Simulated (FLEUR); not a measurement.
# Collinear magnetic orders of TbO2 with FLEUR, part 2 of 3

Wanted: the moments of TbO2 and the energy of each order that was tried.

FLEUR MaX-R8.1; PBEsol with U = 4.3 eV, J = 0.7 eV on Tb f; all-electron FLAPW, Dirac cores, scalar-relativistic bands.

So far, largest spin moment in the muffin-tin sphere (μB): step 2 (order 1, typed as ferro +) 6.46.

## (3) Run 2 (antiferro q=(0,0,1/2) +-)

Reversing part of the moments tests the sign of the couplings between them.

This order needs a doubled cell of 6 atoms. The mesh is halved along the doubled vector, so that both cells sample the same points. The k list default-1 (kpts.xml, not shown) is a Γ-centred 8×8×4 mesh.

File inp.xml:

```
<?xml version="1.0" encoding="UTF-8" standalone="no"?>
<fleurInput fleurInputVersion="0.39">
   <comment>
      TbO2
   </comment>
   <calculationSetup>
      <cutoffs Kmax="4.0" Gmax="14.0" GmaxXC="14.0" numbands="0"/>
      <scfLoop itmax="130" minDistance="0.0001" maxIterBroyd="15" imix="Anderson" alpha="0.05" precondParam="0.0" spinf="2.0" sdNocoIR="T"/>
      <coreElectrons ctail="T" frcor="F" kcrel="1" coretail_lmax="0"/>
      <xcFunctional name="PBEs" relativisticCorrections="F"/>
      <magnetism jspins="2"/>
      <soc l_soc="F" theta="0.0" phi="0.0" spav="F"/>
      <expertModes spex="0" secvar="F"/>
      <geometryOptimization l_f="F" forcealpha="1.0" forcemix="BFGS" epsdisp="0.00001" epsforce="0.00001"/>
      <ldaU l_linMix="F" mixParam="0.05" spinf="1.0"/>
   </calculationSetup>
   <cell>
      <bzIntegration valenceElectrons="62.0" mode="hist" fermiSmearingEnergy="0.00110248">
         <kPointListSelection listName="default-1"/>
         <xi:include xmlns:xi="http://www.w3.org/2001/XInclude" href="kpts.xml"> </xi:include>
      </bzIntegration>
      <xi:include xmlns:xi="http://www.w3.org/2001/XInclude" href="sym.xml"> </xi:include>
      <bulkLattice scale="1.0">
         <bravaisMatrix>
            <row-1>    0.0000000000000000     4.9321851852059995     4.9321851852059995</row-1>
            <row-2>    4.9321851852059995     0.0000000000000000     4.9321851852059995</row-2>
            <row-3>    9.8643703704119989     9.8643703704119989     0.0000000000000000</row-3>
         </bravaisMatrix>
      </bulkLattice>
   </cell>
   <atomSpecies>
      <species name="Terbium (T6.001" element="Tb" atomicNumber="65">
         <mtSphere radius="2.66" gridPoints="879" logIncrement="0.015"/>
         <atomicCutoffs lmax="10" lnonsphr="8"/>
         <electronConfig flipSpins="F">
            <coreConfig>(1s1/2) (2s1/2) (2p1/2) (2p3/2) (3s1/2) (3p1/2) (3p3/2) (4s1/2) (3d3/2) (3d5/2) (4p1/2) (4p3/2) (4d3/2) (4d5/2)</coreConfig>
            <valenceConfig>(5s1/2) (5p1/2) (5p3/2) (6s1/2) (4f5/2) (4f7/2)</valenceConfig>
            <stateOccupation state="(4f5/2)" spinUp="3.0" spinDown="0.8571428571429"/>
            <stateOccupation state="(4f7/2)" spinUp="4.0" spinDown="1.1428571428571"/>
         </electronConfig>
         <energyParameters s="6" p="6" d="5" f="4"/>
         <ldaU l="3" U="4.3" J="0.7" l_amf="F"/>
         <lo type="SCLO" l="0" n="5" eDeriv="0"/>
         <lo type="SCLO" l="1" n="5" eDeriv="0"/>
      </species>
      <species name="Terbium (T-6.001" element="Tb" atomicNumber="65">
         <mtSphere radius="2.66" gridPoints="879" logIncrement="0.015"/>
         <atomicCutoffs lmax="10" lnonsphr="8"/>
         <electronConfig flipSpins="F">
            <coreConfig>(1s1/2) (2s1/2) (2p1/2) (2p3/2) (3s1/2) (3p1/2) (3p3/2) (4s1/2) (3d3/2) (3d5/2) (4p1/2) (4p3/2) (4d3/2) (4d5/2)</coreConfig>
            <valenceConfig>(5s1/2) (5p1/2) (5p3/2) (6s1/2) (4f5/2) (4f7/2)</valenceConfig>
            <stateOccupation state="(4f5/2)" spinUp="0.8571428571429" spinDown="3.0"/>
            <stateOccupation state="(4f7/2)" spinUp="1.1428571428571" spinDown="4.0"/>
         </electronConfig>
         <energyParameters s="6" p="6" d="5" f="4"/>
         <ldaU l="3" U="4.3" J="0.7" l_amf="F"/>
         <lo type="SCLO" l="0" n="5" eDeriv="0"/>
         <lo type="SCLO" l="1" n="5" eDeriv="0"/>
      </species>
      <species name="Oxygen (O)" element="O" atomicNumber="8">
         <mtSphere radius="1.5" gridPoints="497" logIncrement="0.021"/>
         <atomicCutoffs lmax="6" lnonsphr="4"/>
         <electronConfig flipSpins="F">
            <coreConfig>(1s1/2)</coreConfig>
            <valenceConfig>(2s1/2) (2p1/2) (2p3/2)</valenceConfig>
            <stateOccupation state="(2p1/2)" spinUp="0.666667" spinDown="0.666667"/>
            <stateOccupation state="(2p3/2)" spinUp="1.333333" spinDown="1.333333"/>
         </electronConfig>
         <energyParameters s="2" p="2" d="3" f="4"/>
      </species>
   </atomSpecies>
   <atomGroups>
      <atomGroup species="Terbium (T6.001">
         <relPos label="                   1">.0000000000 .0000000000 .0000000000</relPos>
         <force calculate="T" relaxXYZ="TTT"/>
      </atomGroup>
      <atomGroup species="Terbium (T-6.001">
         <relPos label="                   2">.0000000000 .0000000000 1.000/2.000</relPos>
         <force calculate="T" relaxXYZ="TTT"/>
      </atomGroup>
      <atomGroup species="Oxygen (O)">
         <relPos label="                   3">1.000/4.000 1.000/4.000 1.000/8.000</relPos>
         <relPos label="                   6">-1.000/4.000 -1.000/4.000 -1.000/8.000</relPos>
         <force calculate="T" relaxXYZ="TTT"/>
      </atomGroup>
      <atomGroup species="Oxygen (O)">
         <relPos label="                   4">1.000/4.000 1.000/4.000 -3.000/8.000</relPos>
         <relPos label="                   5">-1.000/4.000 -1.000/4.000 3.000/8.000</relPos>
         <force calculate="T" relaxXYZ="TTT"/>
      </atomGroup>
   </atomGroups>
   <output dos="F" band="F" slice="F">
      <bandDOS minEnergy="-.5*Htr" maxEnergy="0.5*Htr" sigma="0.015" storeEVData="T"/>
      <plotting iplot="0" polar="F">
         <plot TwoD="T" vec1="  1.0  0.0  0.0" vec2="  0.0  1.0  0.0" vec3="  0.0  0.0  1.0" zero="  0.0  0.0  0.0" file="plot"/>
      </plotting>
      <moessbauerParams electricFieldGradient="F" isomerShift="F" coreHyperfine="F" valenceHyperfine="F"/>
   </output>
</fleurInput>
```

File crystal.txt:

```
TbO2
&input film=F cartesian=F /
0.00000000000  2.61000000000  2.61000000000
2.61000000000  0.00000000000  2.61000000000
5.22000000000  5.22000000000  0.00000000000
1.8897261246
1.0 1.0 1.0

6
65 0.00000000000  0.00000000000  0.00000000000 : 6.001
65 0.00000000000  0.00000000000  0.50000000000 : -6.001
8 0.25000000000  0.25000000000  0.12500000000
8 0.25000000000  0.25000000000  0.62500000000
8 0.75000000000  0.75000000000  0.37500000000
8 0.75000000000  0.75000000000  0.87500000000

&kpt div1=8 div2=8 div3=4 gamma=T /
```

Command:

```sh
$ OMP_NUM_THREADS=1 inpgen -f crystal.txt > inpgen.log  # inp.xml is then edited as shown
$ OMP_NUM_THREADS=1 mpirun -n 4 fleur_MPI > fleur.log
```

Log:

```text
[banner, memory and clock lines left out]
Welcome to FLEUR        (www.flapw.de)
      MaX-Release 8.1          (www.max-centre.eu)

 ========== k-point set info ==========
 Selected k-point list: default-1
 k-point list type: mesh
 0 x 0 x 0
 Number of k points: 80

 ------------Calculation Setup---------------------------
 Number of PE/node        :            4
 Number of OMP-threads    :            1
 k-points in parallel     :            4
 pe's per k-point         :            1
 No of k-point loops      :           20
 Eigenvalue solver        :       lapack
 Number of basis functions:          576
 Approximate size of matrices (H+S) per k-point:         0.005 GB
 [... lines of the core solver left out ...]
 Iteration:     1   Distance:      62.23282336 me/bohr^3
 [... lines of the core solver left out ...]
[... rest left out ...]

--- out.xml (last complete iteration) ---
<iteration numberForCurrentRun="   38" overallNumber="   38">
         [... left out ...]
         <bandgap value="0.7526099244" units="eV"/>
         <sumValenceSingleParticleEnergies value="-5.6718165147" units="Htr"/>
         <FermiEnergy value="0.3204379861" units="Htr"/>
         <valenceDensity>
            <mtCharges spin="1">
               <mtCharge atomType="1" total="11.7271341" s="1.0841463" p="3.0405955" d="0.5102162" f="7.0552363"/>
               <mtCharge atomType="2" total="5.2995861" s="1.0792085" p="3.0155736" d="0.4713932" f="0.6965296"/>
               <mtCharge atomType="3" total="2.4697238" s="0.7522440" p="1.7135211" d="0.0033938" f="0.0004725"/>
               <mtCharge atomType="4" total="2.3782156" s="0.7497103" p="1.6246544" d="0.0033246" f="0.0004439"/>
            </mtCharges>
            <mtCharges spin="2">
               <mtCharge atomType="1" total="5.2995877" s="1.0792078" p="3.0155726" d="0.4713904" f="0.6965367"/>
               <mtCharge atomType="2" total="11.7271401" s="1.0841469" p="3.0405965" d="0.5102184" f="7.0552373"/>
               <mtCharge atomType="3" total="2.3782149" s="0.7497102" p="1.6246538" d="0.0033246" f="0.0004439"/>
               <mtCharge atomType="4" total="2.4697216" s="0.7522440" p="1.7135188" d="0.0033937" f="0.0004725"/>
            </mtCharges>
            <spinDependentCharge spin="1" total="31.0000000" interstitial="4.2774011" mtSpheres="26.7225989"/>
            <spinDependentCharge spin="2" total="31.0000000" interstitial="4.2773993" mtSpheres="26.7226007"/>
            <totalCharge value="62.0000000000"/>
         </valenceDensity>
         [... left out ...]
         <magneticMomentsInMTSpheres units="muBohr">
            <globalMagMoment atomType="1" vec="0.00000   0.00000   6.42807"/>
            <localMagMoment atomType="1" vec="0.00000   0.00000   6.42807"/>
            <globalMagMoment atomType="2" vec="0.00000   0.00000  -6.42808"/>
            <localMagMoment atomType="2" vec="0.00000   0.00000  -6.42808"/>
            <globalMagMoment atomType="3" vec="0.00000   0.00000   0.09151"/>
            <localMagMoment atomType="3" vec="0.00000   0.00000   0.09151"/>
            <globalMagMoment atomType="4" vec="0.00000   0.00000  -0.09151"/>
            <localMagMoment atomType="4" vec="0.00000   0.00000  -0.09151"/>
         </magneticMomentsInMTSpheres>
         [... left out ...]
         <totalEnergy value="   -23730.7136440807" units="Htr">
            <sumOfEigenvalues value="   -14554.5695819377">
               <coreElectrons value="-14548.8977654230"/>
               <valenceElectrons value="-5.6718165147"/>
            </sumOfEigenvalues>
            <densityCoulombPotentialIntegral value="-39768.5671752891"/>
            <densityEffectivePotentialIntegral value="-40478.8588647011"/>
            <chargeDenXCDenIntegral value="-539.9952439167"/>
            <FockExchangeEnergyValence value="0.0000000000"/>
            <FockExchangeEnergyCore value="0.0000000000"/>
         [... left out ...]
            <dftUCorrection value="-0.9599677815"/>
            <tkbTimesEntropy value="0.0000000000"/>
            <freeEnergy value="-23730.7136440807"/>
            <extrapolationTo0K value="-23730.7136440807"/>
         </totalEnergy>
         [... left out ...]
         <ldaUDensityMatrixConvergence>
            <distance spin="1" distance="0.000001"/>
            <distance spin="2" distance="0.000001"/>
         </ldaUDensityMatrixConvergence>
         <densityConvergence units="me/bohr^3">
            <chargeDensity spin="1" distance="0.0000111508"/>
            <chargeDensity spin="2" distance="0.0000110952"/>
            <overallChargeDensity distance="0.0000162476"/>
            <spinDensity distance="0.0000151955"/>
         </densityConvergence>
      </iteration>
```

Wall time 2 min (4 MPI ranks of AMD EPYC 9R45, shared host); peak memory 0.51 GiB; 7.8 min of CPU time.

Spin moment in the muffin-tin sphere by atom:

```
atom  spin moment in the muffin-tin sphere (μB)
 Tb1                                       6.43
 Tb2                                      -6.43
  O3                                       0.09
  O4                                      -0.09
  O5                                      -0.09
  O6                                       0.09
```

Numbers from this step:

- free energy: -645745.6149 eV
- program's band gap on this mesh (in a metal only a level spacing): 0.7526 eV
- magnetization: 0 μB
- final state: antiferromagnetic

It lies 25.9 meV a seeded atom under the first start, and its largest moment is 6.43 μB against 6.46 μB.

## (4) An attempt with other settings

An input with a fault is tried, to see how the program answers.

File inp.xml:

```
<?xml version="1.0" encoding="UTF-8" standalone="no"?>
<fleurInput fleurInputVersion="0.39">
   <comment>
      TbO2
   </comment>
   <calculationSetup>
      <cutoffs kmax="4.0" Gmax="14.0" GmaxXC="14.0" numbands="0"/>
      <scfLoop itmax="100" minDistance="0.0001" maxIterBroyd="15" imix="Anderson" alpha="0.05" precondParam="0.0" spinf="2.0" sdNocoIR="T"/>
      <coreElectrons ctail="T" frcor="F" kcrel="1" coretail_lmax="0"/>
      <xcFunctional name="PBEs" relativisticCorrections="F"/>
      <magnetism jspins="2"/>
      <soc l_soc="F" theta="0.0" phi="0.0" spav="F"/>
      <expertModes spex="0" secvar="F"/>
      <geometryOptimization l_f="F" forcealpha="1.0" forcemix="BFGS" epsdisp="0.00001" epsforce="0.00001"/>
      <ldaU l_linMix="F" mixParam="0.05" spinf="1.0"/>
   </calculationSetup>
   <cell>
      <bzIntegration valenceElectrons="31.0" mode="hist" fermiSmearingEnergy="0.00110248">
         <kPointListSelection listName="default-1"/>
         <xi:include xmlns:xi="http://www.w3.org/2001/XInclude" href="kpts.xml"> </xi:include>
      </bzIntegration>
      <xi:include xmlns:xi="http://www.w3.org/2001/XInclude" href="sym.xml"> </xi:include>
      <bulkLattice scale="1.0">
         <bravaisMatrix>
            <row-1>    0.0000000000000000     4.9321851852059995     4.9321851852059995</row-1>
            <row-2>    4.9321851852059995     0.0000000000000000     4.9321851852059995</row-2>
            <row-3>    4.9321851852059995     4.9321851852059995     0.0000000000000000</row-3>
         </bravaisMatrix>
      </bulkLattice>
   </cell>
   <atomSpecies>
      <species name="Terbium (T6.001" element="Tb" atomicNumber="65">
         <mtSphere radius="2.66" gridPoints="879" logIncrement="0.015"/>
         <atomicCutoffs lmax="10" lnonsphr="8"/>
         <electronConfig flipSpins="F">
            <coreConfig>(1s1/2) (2s1/2) (2p1/2) (2p3/2) (3s1/2) (3p1/2) (3p3/2) (4s1/2) (3d3/2) (3d5/2) (4p1/2) (4p3/2) (4d3/2) (4d5/2)</coreConfig>
            <valenceConfig>(5s1/2) (5p1/2) (5p3/2) (6s1/2) (4f5/2) (4f7/2)</valenceConfig>
            <stateOccupation state="(4f5/2)" spinUp="3.0" spinDown="0.8571428571429"/>
            <stateOccupation state="(4f7/2)" spinUp="4.0" spinDown="1.1428571428571"/>
         </electronConfig>
         <energyParameters s="6" p="6" d="5" f="4"/>
         <ldaU l="3" U="4.3" J="0.7" l_amf="F"/>
         <lo type="SCLO" l="0" n="5" eDeriv="0"/>
         <lo type="SCLO" l="1" n="5" eDeriv="0"/>
      </species>
      <species name="Oxygen (O)" element="O" atomicNumber="8">
         <mtSphere radius="1.5" gridPoints="497" logIncrement="0.021"/>
         <atomicCutoffs lmax="6" lnonsphr="4"/>
         <electronConfig flipSpins="F">
            <coreConfig>(1s1/2)</coreConfig>
            <valenceConfig>(2s1/2) (2p1/2) (2p3/2)</valenceConfig>
            <stateOccupation state="(2p1/2)" spinUp="0.666667" spinDown="0.666667"/>
            <stateOccupation state="(2p3/2)" spinUp="1.333333" spinDown="1.333333"/>
         </electronConfig>
         <energyParameters s="2" p="2" d="3" f="4"/>
      </species>
   </atomSpecies>
   <atomGroups>
      <atomGroup species="Terbium (T6.001">
         <relPos label="                   1">.0000000000 .0000000000 .0000000000</relPos>
         <force calculate="T" relaxXYZ="TTT"/>
      </atomGroup>
      <atomGroup species="Oxygen (O)">
         <relPos label="                   2">1.000/4.000 1.000/4.000 1.000/4.000</relPos>
         <relPos label="                   3">-1.000/4.000 -1.000/4.000 -1.000/4.000</relPos>
         <force calculate="T" relaxXYZ="TTT"/>
      </atomGroup>
   </atomGroups>
   <output dos="F" band="F" slice="F">
      <bandDOS minEnergy="-.5*Htr" maxEnergy="0.5*Htr" sigma="0.015" storeEVData="T"/>
      <plotting iplot="0" polar="F">
         <plot TwoD="T" vec1="  1.0  0.0  0.0" vec2="  0.0  1.0  0.0" vec3="  0.0  0.0  1.0" zero="  0.0  0.0  0.0" file="plot"/>
      </plotting>
      <moessbauerParams electricFieldGradient="F" isomerShift="F" coreHyperfine="F" valenceHyperfine="F"/>
   </output>
</fleurInput>
```

File crystal.txt:

```
TbO2
&input film=F cartesian=F /
0.00000000000  2.61000000000  2.61000000000
2.61000000000  0.00000000000  2.61000000000
2.61000000000  2.61000000000  0.00000000000
1.8897261246
1.0 1.0 1.0

3
65 0.00000000000  0.00000000000  0.00000000000 : 6.001
8 0.25000000000  0.25000000000  0.25000000000
8 0.75000000000  0.75000000000  0.75000000000

&kpt div1=8 div2=8 div3=8 gamma=T /
```

Log:

```text
Welcome to FLEUR        (www.flapw.de)
      MaX-Release 8.1          (www.max-centre.eu)
inp.xml:7: Schemas validity error : Element 'cutoffs', attribute 'kmax': The attribute 'kmax' is not allowed.
inp.xml:7: Schemas validity error : Element 'cutoffs': The attribute 'Kmax' is required but missing.
**************FLEUR-Error*****************
Error message: XML document cannot be validated against Schema.
Error occurred in subroutine: xml%ValidateDoc
Hint: If there are no details listed above this message use 'xmllint --xinclude --schema FleurInputSchema.xsd inp.xml'.
Error from PE:0/4
*****************************************

Memory (rank 0): 0.029 GB (peak 0.026 GB)
```

The job ended after 2.6 s (4 MPI ranks; peak memory 0.24 GiB).

The program refused the input before any cycle.

The program's message: “XML document cannot be validated against Schema.”

The fault in the input: a misspelt attribute.

The schema is strict about names and their case: Kmax.

## (5) Ranking

Free energies are divided by the number of seeded atoms, so that cells of unlike size compare. Wavevectors q in the names are fractions of the primitive cell's reciprocal vectors.

Orders:

```
                   start        final state  typed order kept  energy over the lowest (meV a seeded atom)  largest sphere moment (μB)  net moment (μB a primitive cell)  mesh matched  CPU time (s)
                 ferro +      ferromagnetic               yes                                       25.92                       6.455                                 7           yes         62.12
antiferro q=(0,0,1/2) +-  antiferromagnetic               yes                                           0                       6.428                                 0           yes         469.5
```

[end of part 2 of 3]

[Logs and program files are shortened in this print: banners, set-up blocks, solver, clock and traceback lines can be left out without a mark of their own.]

[Logs are printed without paths, hosts, clocks, repeated set-up lines and the standing remarks that a program may print on its own settings, such as how far it seeks lower states.]

[Hosts, paths, dates, database ids (printed as entryN), source tags and the programs' standing remarks are cut or masked in the printed files.]

[Where a cell is said to come from a database of computed structures, the database is the Materials Project.]
